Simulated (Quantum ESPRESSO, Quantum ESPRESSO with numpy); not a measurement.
# CuCl: hole mobility, acoustic against temperature, fitted and tested on a withheld row

System: CuCl, 1 Cu and 1 Cl in the cell, space group F-43m. Cell as run: a = 3.678, b = 3.678, c = 3.678 Å, angles 60.0, 60.0, 60.0°, 2 atoms. From the study “What limits the mobility in CuCl”.

Method: DFT LDA, scalar-relativistic, plane waves, GBRV ultrasoft pseudopotentials (Quantum ESPRESSO 7.5). Settings shared by all rows: cutoff 45 Ry, fixed occupations. The continuum model cannot tell whether a carrier traps itself on a few atoms, as holes do in many halides and oxides. Two models stand side by side: the polaron model dresses the carrier and counts polar modes alone, while the relaxation-time model keeps the bare mass and adds acoustic and impurity scattering, so their mobilities need not agree. Hellwarth's formula also reads low where kT is well under the phonon energy, by about 3kT/2ħω. These are closed-form models on parabolic, isotropic bands, good for trends.

Models at n = N_ionised = 1e16 cm^-3; no intervalley or optical deformation scattering.

Results; the value marked ? is withheld:

```
temperature (K)  hole mobility, acoustic (cm²/Vs)
            100                             548.0
            150                             298.0
            200                             194.0
            300                             106.0
            400                              68.5
            500                              49.0
            700                                 ?
```

Q: Choose a law, fit it, and give the withheld hole mobility, acoustic (temperature = 700 K).

**Law.** Phonon-limited mobilities often follow a power of the temperature over a limited range, a straight line of ln μ against ln T. Only rows from 200 K up are used. In symbols, ln μ = c0 + c1 ln T, with hole mobility, acoustic in cm²/Vs.

**Fit.** Least squares on 4 rows: the means are 5.80205 for ln T and 4.51248 for ln μ; the sums about the means are Sxx = 0.469506 and Sxy = -0.705554. So c1 = Sxy/Sxx = -1.5028 and c0 = 4.51248 − c1 × 5.80205 = 13.232.

```
temperature (K)    ln T    ln μ  computed     fit  computed − fit
            200  5.2983  5.2679     194.0  194.36           -0.36
            300  5.7038  4.6634     106.0  105.67            0.33
            400  5.9915  4.2268      68.5   68.58           -0.08
            500  6.2146  3.8918      49.0   49.04           -0.04
```

The exponent is c1 = -1.5, so μ goes as T^-1.5 over this range. This recovers the T^(−3/2) law that the deformation-potential formula has built in.

**Prediction.** At temperature = 700 K, ln T = 6.5511, the fit gives ln μ = 3.3870, so the law predicts 29.58 cm²/Vs. The computed value is 29.6 cm²/Vs, within one unit of its last digit of the prediction. The row lies beyond the fitted rows, so this is an extrapolation.

Measured cost of this study's runs, whether or not they are used above (LDA, CuCl, 2 atoms, cutoff 45 Ry), on shared hosts:

| program | run | k-mesh | dense mesh | hardware | runs | wall time |
| --- | --- | --- | --- | --- | --- | --- |
| Quantum ESPRESSO's pw.x | SCF | 6×6×6 | – | 4 MPI ranks of Intel Xeon Platinum 8488C (Sapphire Rapids) | 3 | 4.2 to 5.1 s each |
| Quantum ESPRESSO's pw.x | cell relaxation | 12×12×12 | – | 4 MPI ranks of Intel Xeon Platinum 8488C (Sapphire Rapids) | 1 | 3.5 min |
| Quantum ESPRESSO's pw.x | SCF | 12×12×12 | – | 4 MPI ranks of Intel Xeon Platinum 8488C (Sapphire Rapids) | 1 | 20 s |
| Quantum ESPRESSO's pw.x | states at fixed density | 22×22×22 | 22×22×22 | 4 MPI ranks of Intel Xeon Platinum 8488C (Sapphire Rapids) | 1 | 61 s |
| Quantum ESPRESSO's pw.x | bands at fixed density | – | – | 4 MPI ranks of Intel Xeon Platinum 8488C (Sapphire Rapids) | 8 | 1.8 to 7.6 s each |
| Quantum ESPRESSO's pw.x | relaxation of atoms | 6×6×6 | – | 4 MPI ranks of Intel Xeon Platinum 8488C (Sapphire Rapids) | 4 | 14 to 48 s each |
| Quantum ESPRESSO's ph.x | phonons by linear response | 12×12×12 | – | 4 MPI ranks of Intel Xeon Platinum 8488C (Sapphire Rapids) | 1 | 7.1 min |
| Quantum ESPRESSO's dynmat.x | zone-centre modes, IR and Raman | 12×12×12 | – | 1 thread of Intel Xeon Platinum 8488C (Sapphire Rapids) | 2 | 0.64 to 0.66 s each |

Each time is that of one step. Some steps read the files of earlier runs, which need not all be listed here.

[Launcher and loader lines and one remark on files are left out of these logs.]

[Logs are printed without paths, hosts, clocks, repeated set-up lines and the standing remarks that a program may print on its own settings, such as how far it seeks lower states.]

[Hosts, paths, dates, database ids (printed as entryN), source tags and the programs' standing remarks are cut or masked in the printed files.]
